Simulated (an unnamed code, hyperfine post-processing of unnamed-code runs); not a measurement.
# A contact shift by hand: 205Tl in GdTlSe2

A spin-polarised calculation (DFT, PBEsol+U, plane-wave PAW, default files (PAW set soft_2), collinear spin, scalar-relativistic; the unnamed code) with all Gd moments parallel (S = 3.5 each) puts a spin density ρ↑ − ρ↓ of -2.415 e/Å³, counted along the moments, at one Tl nucleus (12 Gd through links of 94° (12) and 170° (6)). Take g = 2, spin-only moments and Θ = 0 K (a pure Curie law); γ/2π of 205Tl is 24.9749 MHz/T.

**Task.** Find the contact field, the hyperfine constant and the contact shift at 340 K and 360 K, supposing that the crystal is a paramagnet with these local moments at both.

1. A spin density ρ_s carries a moment density μB ρ_s, and the contact field is B_c = (2μ₀/3) μB ρ_s. For 1 e/Å³ that is 7.769 T, so B_c = -18.76 T.

2. With H = A S·I summed over the ions, A = γB_c/(2πS) = 24.9749 × −18.76 / 3.5 = -134 MHz.

3. In a field B0 the paramagnet reaches only a fraction of saturation, M/M_sat = g μB (S + 1) B0 / [3 k_B (T − Θ)]. At 340 K this is 5.9269e-03 per tesla, or 4.18 % at 7.05 T.

4. The shift is that fraction of B_c over B0, so B0 drops out: δ = -18.76 × 5.9269e-03 × 10⁶ = -111000 ppm at 340 K.

5. At 360 K it scales by (340 − Θ)/(360 − Θ) = 0.944, to -105000 ppm.

6. The sign says that the spin at the nucleus is opposite to the Gd moments, as where spin polarisation outweighs delocalisation. Over this level and the 2 others of the session's ladder with the same moment and an open gap (any hybrids aside), the field runs from -18.8 to -15.8 T. The flip reverses only 4 of the 6 nearest couplings; if all are alike and farther ones are small, Θ would be near -14 K, and at 340 K every shift would be 0.96 times the value at Θ = 0. Orbital and pseudocontact parts are not included.

Measured cost: 77 s on 4 threads of Arm Neoverse V1, shared host (unnamed code, SCF and fields at the nuclei, PBEsol+U, spin-polarised, GdTlSe2, 8 atoms, k-mesh 6×6×6, cutoff 420 eV).

[Hosts, paths, dates, database ids (printed as entryN), source tags and the programs' standing remarks are cut or masked in the printed files.]
